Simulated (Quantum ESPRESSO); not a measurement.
## Angle-resolved view of the (211) face of fcc Al (24-atom slab)

Wanted: the bands by layer, the work function or ionisation potential, and valence spectra of the (211) face of fcc Al (24-atom slab).

Method: DFT, PBEsol, plane waves, ultrasoft GBRV pseudopotentials, scalar-relativistic, in Quantum ESPRESSO 7.5.

Report form: the programs' logs are mostly left out.

**1. The starting structure**

The cell holds 24 atoms: 24 Al. Its edges and angles: a = 2.864 Å, b = 9.055 Å, c = 35.012 Å, α = 90.0°, β = 90.0°, γ = 129.2°. It derives from Al. How the cell was made: stoichiometric; both faces alike. Regions: L1, 1 atom (1 Al); L2, 1 atom (1 Al); L3, 1 atom (1 Al); mid, 4 atoms (4 Al); rest, 17 atoms (17 Al). Vacuum lies along c.

**2. Relaxing the atoms**

Levels and vacuum steps follow bond lengths, so the atoms are relaxed first. 10 atoms are held to stand for the bulk.

File relax.in:

```
&control
  calculation = 'relax'
  prefix = 'pes'
  outdir = './tmp'
  pseudo_dir = './pp'
  tprnfor = .true.
  nstep = 45
  forc_conv_thr = 0.00117
/
&system
  ibrav = 0
  nat = 24
  ntyp = 1
  ecutwfc = 40.0
  ecutrho = 200.0
  occupations = 'smearing'
  nbnd = 54
  smearing = 'fd'
  degauss = 0.00367
/
&electrons
  conv_thr = 1.4e-07
  mixing_beta = 0.3
  electron_maxstep = 120
  mixing_mode = 'local-TF'
/
&ions
/
ATOMIC_SPECIES
Al 26.9815 al_pbesol_v1.uspp.F.UPF
CELL_PARAMETERS angstrom
 2.863506692 0.000000000 0.000000000
 -5.727013384 7.014130271 0.000000000
 0.000000000 0.000000000 35.012333135
ATOMIC_POSITIONS crystal
Al 0.041666667 0.520833333 0.771509086
Al 0.875000000 0.187500000 0.747899600
Al 0.708333333 0.854166667 0.724290115
Al 0.541666667 0.520833333 0.700680629
Al 0.375000000 0.187500000 0.677071143
Al 0.208333333 0.854166667 0.653461657
Al 0.041666667 0.520833333 0.629852172
Al 0.875000000 0.187500000 0.606242686 0 0 0
Al 0.708333333 0.854166667 0.582633200 0 0 0
Al 0.541666667 0.520833333 0.559023714 0 0 0
Al 0.375000000 0.187500000 0.535414229 0 0 0
Al 0.208333333 0.854166667 0.511804743 0 0 0
Al 0.041666667 0.520833333 0.488195257 0 0 0
Al 0.875000000 0.187500000 0.464585771 0 0 0
Al 0.708333333 0.854166667 0.440976286 0 0 0
Al 0.541666667 0.520833333 0.417366800 0 0 0
Al 0.375000000 0.187500000 0.393757314 0 0 0
Al 0.208333333 0.854166667 0.370147828
Al 0.041666667 0.520833333 0.346538343
Al 0.875000000 0.187500000 0.322928857
Al 0.708333333 0.854166667 0.299319371
Al 0.541666667 0.520833333 0.275709885
Al 0.375000000 0.187500000 0.252100400
Al 0.208333333 0.854166667 0.228490914
K_POINTS automatic
14 14 1 0 0 0
```

The run is started by

```console
OMP_NUM_THREADS=1 mpirun -n 4 pw.x -nk 4 -in relax.in > relax.out
```

Run time: 26 min. Hardware: 4 MPI ranks of Arm Neoverse V2, shared host.

The run was cut off at the time limit before the relaxation met all its tests.

**3. Self-consistent run**

The self-consistent run comes first.

File scf.in:

```
&control
  calculation = 'scf'
  prefix = 'pes'
  outdir = './tmp'
  pseudo_dir = './pp'
  tprnfor = .true.
/
&system
  ibrav = 0
  nat = 24
  ntyp = 1
  ecutwfc = 40.0
  ecutrho = 200.0
  occupations = 'smearing'
  nbnd = 59
  smearing = 'fd'
  degauss = 0.00367
/
&electrons
  conv_thr = 1.4e-07
  mixing_beta = 0.3
  electron_maxstep = 120
  mixing_mode = 'local-TF'
/
ATOMIC_SPECIES
Al 26.9815 al_pbesol_v1.uspp.F.UPF
CELL_PARAMETERS angstrom
 2.863506460 0.000000000 0.000000000
 -5.727012930 7.014130450 0.000000000
 0.000000000 0.000000000 35.012331210
ATOMIC_POSITIONS crystal
Al 0.039921150 0.519960570 0.771050290
Al 0.876582350 0.188291180 0.747734370
Al 0.709766350 0.854883180 0.724804510
Al 0.540564140 0.520282070 0.700484740
Al 0.375854820 0.187927410 0.676873600
Al 0.207713020 0.853856510 0.653416840
Al 0.041783950 0.520891980 0.629923760
Al 0.875000000 0.187500000 0.606242690
Al 0.708333330 0.854166670 0.582633200
Al 0.541666670 0.520833330 0.559023710
Al 0.375000000 0.187500000 0.535414230
Al 0.208333330 0.854166670 0.511804740
Al 0.041666670 0.520833330 0.488195260
Al 0.875000000 0.187500000 0.464585770
Al 0.708333330 0.854166670 0.440976290
Al 0.541666670 0.520833330 0.417366800
Al 0.375000000 0.187500000 0.393757310
Al 0.208215410 0.854107710 0.370076240
Al 0.042286300 0.521143150 0.346583160
Al 0.874145180 0.187072590 0.323126410
Al 0.709436420 0.854718210 0.299515250
Al 0.540234120 0.520117060 0.275195490
Al 0.373417670 0.186708830 0.252265620
Al 0.210078440 0.855039220 0.228949720
K_POINTS automatic
16 16 1 0 0 0
```

The run is started by

```console
OMP_NUM_THREADS=1 mpirun -n 4 pw.x -nk 4 -in scf.in > scf.out
```

The job ended after 19 min (4 MPI ranks).

This step gave:

| Property | Result |
| --- | --- |
| free energy | -2173.3364 eV |
| Fermi energy | 2.613 eV |

**4. Planar potential and vacuum level**

pp.x writes the bare plus Hartree potential and average.x takes its planar mean, whose flat part in the vacuum is the vacuum level.

File pp.in:

```
&inputpp
  prefix = 'pes'
  outdir = './tmp'
  filplot = 'v.dat'
  plot_num = 11
/
```

File average.in:

```
1
v.dat
1.0
400
3
3.779
```

The run is started by

```console
OMP_NUM_THREADS=1 pp.x -in pp.in > pp.out
OMP_NUM_THREADS=1 average.x < average.in > average.out
```

Wall time 2.1 s (1 MPI rank).

This step gave:

```
work function, upper face : 4.220 eV
work function, lower face : 4.220 eV
```

From the Fermi level. The planar mean, electrostatic potential by z:

| z (Å) | planar mean, electrostatic potential (eV) |
| --- | --- |
| 0 | 4.22 |
| 1 | 4.22 |
| 2 | 4.22 |
| 3 | 4.22 |
| 4 | 4.22 |
| 5 | 4.21 |
| 6 | 4.07 |
| 7 | 2.56 |
| 8 | -4.53 |
| 9 | -6.69 |
| 10 | -6.44 |
| 11 | -6.58 |
| 12 | -6.63 |
| 13 | -6.56 |
| 14 | -6.60 |
| 15 | -6.60 |
| 16 | -6.60 |
| 17 | -6.56 |
| 18 | -6.56 |
| 19 | -6.60 |
| 20 | -6.60 |
| 21 | -6.60 |
| 22 | -6.56 |
| 23 | -6.63 |
| 24 | -6.58 |
| 25 | -6.43 |
| 26 | -6.70 |
| 27 | -4.60 |
| 28 | 2.51 |
| 29 | 4.07 |
| 30 | 4.21 |
| 31 | 4.22 |
| 32 | 4.22 |
| 33 | 4.22 |
| 34 | 4.22 |

**5. Projected DOS and spectra**

projwfc.x splits the states by atom and shell, which the spectra need, since each shell has its own cross section.

File projwfc.in:

```
&projwfc
  prefix = 'pes'
  outdir = './tmp'
  filpdos = 'pes'
  ngauss = 0
  degauss = 0.01102
  DeltaE = 0.05
  Emin = -27.39
  Emax = 14.61
/
```

The run is started by

```console
OMP_NUM_THREADS=1 mpirun -n 4 projwfc.x -in projwfc.in > projwfc.out
```

The job ended after 14 s (4 MPI ranks).

This step gave:

```
zero of energy                                 : Fermi level
share of occupied states in no projected shell : 0.0149 of the occupied states in the window
DOS at the Fermi level                         : 10.17 states/eV/cell
```

Table of DOS by E, zero at the Fermi level; read off at these points; values in states/eV/cell:

| E (eV) | total | Al 3p | Al 3s |
| --- | --- | --- | --- |
| -11.250 | 0.0158 | 0.00159 | 0.0141 |
| -11.000 | 0.498 | 0.0778 | 0.418 |
| -10.750 | 1.31 | 0.351 | 0.949 |
| -10.500 | 1.72 | 0.628 | 1.08 |
| -10.250 | 2.28 | 0.986 | 1.28 |
| -10.000 | 2.61 | 1.27 | 1.33 |
| -9.750 | 2.83 | 1.49 | 1.32 |
| -9.500 | 3.39 | 1.86 | 1.51 |
| -9.250 | 3.38 | 1.96 | 1.40 |
| -9.000 | 3.99 | 2.38 | 1.59 |
| -8.750 | 4.04 | 2.45 | 1.57 |
| -8.500 | 4.43 | 2.76 | 1.64 |
| -8.250 | 4.44 | 2.81 | 1.60 |
| -8.000 | 4.79 | 3.04 | 1.72 |
| -7.750 | 5.40 | 3.47 | 1.90 |
| -7.500 | 4.81 | 3.13 | 1.66 |
| -7.250 | 5.69 | 3.71 | 1.95 |
| -7.000 | 5.95 | 3.87 | 2.04 |
| -6.750 | 5.56 | 3.65 | 1.89 |
| -6.500 | 5.67 | 3.74 | 1.89 |
| -6.250 | 7.15 | 4.70 | 2.41 |
| -6.000 | 6.07 | 3.99 | 2.04 |
| -5.750 | 6.77 | 4.45 | 2.28 |
| -5.500 | 6.57 | 4.37 | 2.16 |
| -5.250 | 7.39 | 4.91 | 2.43 |
| -5.000 | 6.89 | 4.55 | 2.29 |
| -4.750 | 7.75 | 5.09 | 2.61 |
| -4.645 | 8.24 | 5.40 | 2.77 |
| -4.500 | 7.88 | 5.20 | 2.62 |
| -4.250 | 6.88 | 4.60 | 2.22 |
| -4.000 | 8.22 | 5.59 | 2.55 |
| -3.750 | 8.38 | 5.76 | 2.53 |
| -3.545 | 9.29 | 6.35 | 2.84 |
| -3.500 | 9.13 | 6.25 | 2.78 |
| -3.250 | 8.35 | 5.83 | 2.43 |
| -3.000 | 8.23 | 5.89 | 2.23 |
| -2.750 | 8.94 | 6.44 | 2.38 |
| -2.500 | 9.58 | 6.82 | 2.62 |
| -2.250 | 9.12 | 6.61 | 2.36 |
| -2.000 | 9.56 | 6.82 | 2.57 |
| -1.750 | 8.82 | 6.25 | 2.40 |
| -1.500 | 9.44 | 6.64 | 2.58 |
| -1.250 | 8.97 | 6.19 | 2.54 |
| -1.000 | 9.01 | 6.12 | 2.61 |
| -0.750 | 10.1 | 6.73 | 3.00 |
| -0.500 | 10.8 | 7.27 | 3.15 |
| -0.445 | 10.9 | 7.28 | 3.17 |
| -0.250 | 9.88 | 6.51 | 2.92 |
| 0.000 | 10.2 | 6.67 | 2.99 |
| 0.250 | 9.36 | 6.19 | 2.67 |
| 0.500 | 10.1 | 6.60 | 2.88 |
| 0.750 | 12.5 | 8.12 | 3.63 |
| 1.000 | 11.2 | 7.22 | 3.19 |
| 1.250 | 10.1 | 6.40 | 2.89 |
| 1.500 | 11.0 | 7.09 | 2.99 |
| 1.750 | 10.9 | 7.05 | 2.91 |

This run's widths, added to any smearing of the DOS itself: Gaussian 0.2 eV, Lorentzian 0.1 eV plus 0.08 an eV of depth. Table of intensity by binding energy, zero at the Fermi level; values in % of the maximum within 13 eV:

| binding energy (eV) | 21.2 eV | 40.8 eV | 100 eV | 1486.7 eV | 9251.7 eV |
| --- | --- | --- | --- | --- | --- |
| -1.0 | 2.84 | 2.72 | 2.71 | 2.86 | 2.87 |
| -0.5 | 5.20 | 5.04 | 5.04 | 5.23 | 5.24 |
| 0.0 | 53.4 | 52.2 | 52.7 | 54.3 | 54.8 |
| 0.5 | 99.6 | 99.6 | 99.6 | 99.7 | 99.7 |
| 1.0 | 89.3 | 88.9 | 89.0 | 89.1 | 88.8 |
| 1.5 | 88.6 | 92.6 | 91.8 | 86.2 | 84.4 |
| 2.0 | 85.2 | 87.7 | 88.3 | 84.2 | 82.6 |
| 2.5 | 84.2 | 83.9 | 84.6 | 83.7 | 82.4 |
| 3.0 | 79.6 | 76.9 | 77.1 | 79.1 | 78.1 |
| 3.5 | 84.3 | 79.4 | 78.6 | 83.9 | 83.6 |
| 4.0 | 79.7 | 72.8 | 71.9 | 80.0 | 80.4 |
| 4.5 | 78.4 | 70.6 | 69.1 | 78.8 | 79.7 |
| 5.0 | 74.3 | 65.4 | 64.1 | 75.0 | 76.1 |
| 5.5 | 70.1 | 61.4 | 60.1 | 70.8 | 71.8 |
| 6.0 | 66.7 | 57.6 | 56.4 | 67.5 | 68.7 |
| 6.5 | 61.8 | 52.6 | 51.7 | 63.1 | 64.5 |
| 7.0 | 58.2 | 49.0 | 48.1 | 59.6 | 61.1 |
| 7.5 | 53.2 | 43.6 | 43.0 | 55.1 | 56.8 |
| 8.0 | 49.4 | 39.5 | 39.0 | 51.5 | 53.4 |
| 8.5 | 44.9 | 34.6 | 34.2 | 47.4 | 49.6 |
| 9.0 | 40.5 | 29.8 | 29.4 | 43.3 | 45.9 |
| 9.5 | 35.5 | 24.6 | 24.3 | 38.8 | 41.7 |
| 10.0 | 29.6 | 19.0 | 18.7 | 33.1 | 36.4 |
| 10.5 | 22.0 | 13.0 | 12.9 | 25.4 | 28.4 |
| 11.0 | 13.0 | 7.41 | 7.35 | 15.2 | 17.2 |

Maxima picked by a test of local sharpness, so broad peaks and shoulders can be missing; peaks within 0.45 eV of a curve's cut are left out. Valence peaks, by row:

| photon energy (eV) | binding energy (eV) | height (% of the maximum within 13 eV) | main shell | its share (%) |
| --- | --- | --- | --- | --- |
| 21.2 | 4.57 | 78.71 | Al 3s | 81.83 |
| 21.2 | 3.52 | 84.51 | Al 3s | 79.76 |
| 21.2 | 2.47 | 84.36 | Al 3s | 76.6 |
| 21.2 | 1.42 | 89.18 | Al 3s | 77.37 |
| 21.2 | 0.5201 | 100 | Al 3s | 78.13 |
| 40.8 | 4.57 | 70.72 | Al 3s | 57.9 |
| 40.8 | 3.52 | 79.59 | Al 3s | 53.92 |
| 40.8 | 1.47 | 92.96 | Al 3p | 51.82 |
| 40.8 | 0.4701 | 100 | Al 3p | 52.67 |
| 100 | 4.52 | 69.19 | Al 3p | 52.35 |
| 100 | 3.47 | 78.73 | Al 3p | 56.15 |
| 100 | 1.47 | 92.17 | Al 3p | 61 |
| 100 | 0.4701 | 100 | Al 3p | 61.29 |
| 1487 | 4.57 | 79.08 | Al 3s | 87.23 |
| 1487 | 3.57 | 84.08 | Al 3s | 85.83 |
| 1487 | 2.47 | 83.89 | Al 3s | 83.82 |
| 1487 | 0.5201 | 100 | Al 3s | 85.38 |
| 9252 | 4.57 | 80.05 | Al 3s | 98.27 |
| 9252 | 3.57 | 83.88 | Al 3s | 98.06 |
| 9252 | 2.47 | 82.52 | Al 3s | 97.77 |
| 9252 | 1.92 | 82.91 | Al 3s | 97.77 |
| 9252 | 0.5201 | 100 | Al 3s | 98.03 |

Shapes are the site's partial DOS without matrix elements, which overweights lines from ligand s bands. The intensity by emission energy less the core level's binding energy, zero at the Fermi level; read off at these points; values in % of the unpolarised maximum:

| emission energy less the core level's binding energy (eV) | Al K-beta | Al K-beta, E along x | Al K-beta, E along y | Al K-beta, E along z | Al L2,3 |
| --- | --- | --- | --- | --- | --- |
| -11.00 | 8.55 | 8.66 | 8.62 | 8.36 | 18.0 |
| -10.50 | 13.9 | 14.1 | 14.0 | 13.5 | 29.6 |
| -10.00 | 20.1 | 20.4 | 20.4 | 19.5 | 38.2 |
| -9.50 | 26.7 | 27.2 | 27.1 | 25.9 | 44.1 |
| -9.00 | 33.2 | 33.9 | 33.6 | 32.2 | 48.5 |
| -8.50 | 39.3 | 40.2 | 39.8 | 38.0 | 52.3 |
| -8.00 | 45.1 | 46.1 | 45.6 | 43.4 | 56.1 |
| -7.50 | 50.4 | 51.7 | 51.0 | 48.4 | 59.9 |
| -7.00 | 55.3 | 56.9 | 56.1 | 52.9 | 63.9 |
| -6.50 | 60.0 | 62.1 | 60.9 | 57.1 | 67.9 |
| -6.00 | 64.5 | 66.9 | 65.6 | 60.9 | 72.0 |
| -5.50 | 68.8 | 72.0 | 70.3 | 64.1 | 75.7 |
| -5.00 | 73.2 | 77.2 | 75.2 | 67.2 | 80.1 |
| -4.50 | 77.8 | 82.2 | 80.3 | 71.1 | 83.1 |
| -4.00 | 83.4 | 87.7 | 85.2 | 77.4 | 84.8 |
| -3.50 | 89.1 | 92.5 | 89.9 | 84.9 | 85.7 |
| -3.00 | 93.9 | 97.1 | 94.3 | 90.4 | 83.7 |
| -2.50 | 98.4 | 101 | 98.0 | 96.4 | 85.0 |
| -2.00 | 100.0 | 99.1 | 99.1 | 102 | 86.4 |
| -1.50 | 99.0 | 94.7 | 97.4 | 105 | 89.0 |
| -1.15 | 98.1 | 93.1 | 95.7 | 105 | 93.2 |
| -1.00 | 97.6 | 92.5 | 95.0 | 105 | 95.8 |
| -0.50 | 89.0 | 83.4 | 86.1 | 97.1 | 97.5 |
| 0.00 | 56.4 | 52.3 | 54.8 | 61.6 | 56.0 |
| 0.50 | 22.0 | 20.5 | 21.4 | 23.6 | 10.5 |
| 1.00 | 9.06 | 8.64 | 8.88 | 9.55 | 1.94 |

Sums over each group's atoms; left-over states aren't shared out by site. Site centres, by row:

| group | element | shell | occupied states | centre of occupied part (eV) | centre up to the window's top (eV) |
| --- | --- | --- | --- | --- | --- |
| layer 1 | Al | 3s | 1.154 | -4.125 | -3.323 |
| layer 1 | Al | 3p | 1.799 | -3.054 | -1.695 |
| layer 2 | Al | 3s | 1.017 | -4.58 | -3.392 |
| layer 2 | Al | 3p | 1.917 | -3.619 | -2.369 |
| layer 3 | Al | 3s | 0.9947 | -4.631 | -3.518 |
| layer 3 | Al | 3p | 1.984 | -3.805 | -2.636 |
| middle | Al | 3s | 3.758 | -4.814 | -3.566 |
| middle | Al | 3p | 8.065 | -4.267 | -3.17 |
| other layers | Al | 3s | 16.34 | -4.743 | -3.537 |
| other layers | Al | 3p | 33.92 | -4.152 | -3.003 |

Window up to 2.0 eV. Shell moments, by row:

| element | shell | occupied states an atom | centre of occupied part (eV) | rms width of occupied part (eV) | centre up to the window's top (eV) | rms width up to the window's top (eV) |
| --- | --- | --- | --- | --- | --- | --- |
| Al | 3s | 0.9695 | -4.712 | 3.013 | -3.524 | 3.558 |
| Al | 3p | 1.987 | -4.094 | 2.725 | -2.931 | 3.227 |

Table of broadened DOS, unweighted empty DOS by E, zero at the Fermi level:

| E (eV) | broadened DOS, unweighted empty DOS (states/eV/cell) |
| --- | --- |
| -0.945 | 4.5e-5 |
| -0.845 | 3.6e-4 |
| -0.745 | 0.00233 |
| -0.645 | 0.0121 |
| -0.545 | 0.0516 |
| -0.445 | 0.179 |
| -0.345 | 0.513 |
| -0.245 | 1.21 |
| -0.145 | 2.40 |
| -0.045 | 4.02 |
| 0.055 | 5.80 |
| 0.155 | 7.40 |
| 0.255 | 8.62 |
| 0.355 | 9.48 |
| 0.455 | 10.1 |
| 0.555 | 10.7 |
| 0.655 | 11.1 |
| 0.755 | 11.4 |
| 0.855 | 11.5 |
| 0.955 | 11.3 |
| 1.055 | 11.1 |
| 1.155 | 10.8 |
| 1.255 | 10.7 |
| 1.355 | 10.7 |

The spectra weight each projected shell by its atomic cross section (Dirac–Hartree–Slater) and angular factor, for linear light with the analyser at 10° from the polarisation. Broadening, on top of any smearing of the DOS itself: a Gaussian of 0.2 eV and a Lorentzian of 0.1 eV plus 0.08 times the binding energy (full widths), Fermi edge at 77 K. Each atom is damped by exp[−depth/(λ cos θ)], θ = 60° from the normal, λ from the universal curve. Curves are cut 10 eV under the photon energy, above any shell that the free atom's threshold puts out of reach, or at the lower edge of the window: 11.2 eV at 21.2 eV, 11.5 eV at 40.8 eV, 11.5 eV at 100 eV, 11.5 eV at 1486.7 eV and 11.5 eV at 9251.7 eV. Dipole terms alone, which is rough above 3 keV; no background, satellites or final-state effects.

How the area divides among the shells (%):

| shell | 21.2 eV | 40.8 eV | 100 eV | 1486.7 eV | 9251.7 eV |
| --- | --- | --- | --- | --- | --- |
| Al 3s | 80.8 | 54.4 | 44.8 | 86.8 | 98.2 |
| Al 3p | 19.2 | 45.6 | 55.2 | 13.2 | 1.8 |

At the Fermi level the DOS is 10.17 states/eV a cell, and on the broadened curves Al 3p holds 66 % of the total there.

(Part 1 of 2 ends here.)

[Logs are printed without paths, hosts, clocks, repeated set-up lines and the standing remarks that a program may print on its own settings, such as how far it seeks lower states.]

[Hosts, paths, dates, database ids (printed as entryN), source tags and the programs' standing remarks are cut or masked in the printed files.]

[Maps of the electrostatic potential energy from the unnamed code leave out the sawtooth potential of an applied field or a dipole correction, so their vacuum need not be flat; work functions include it.]
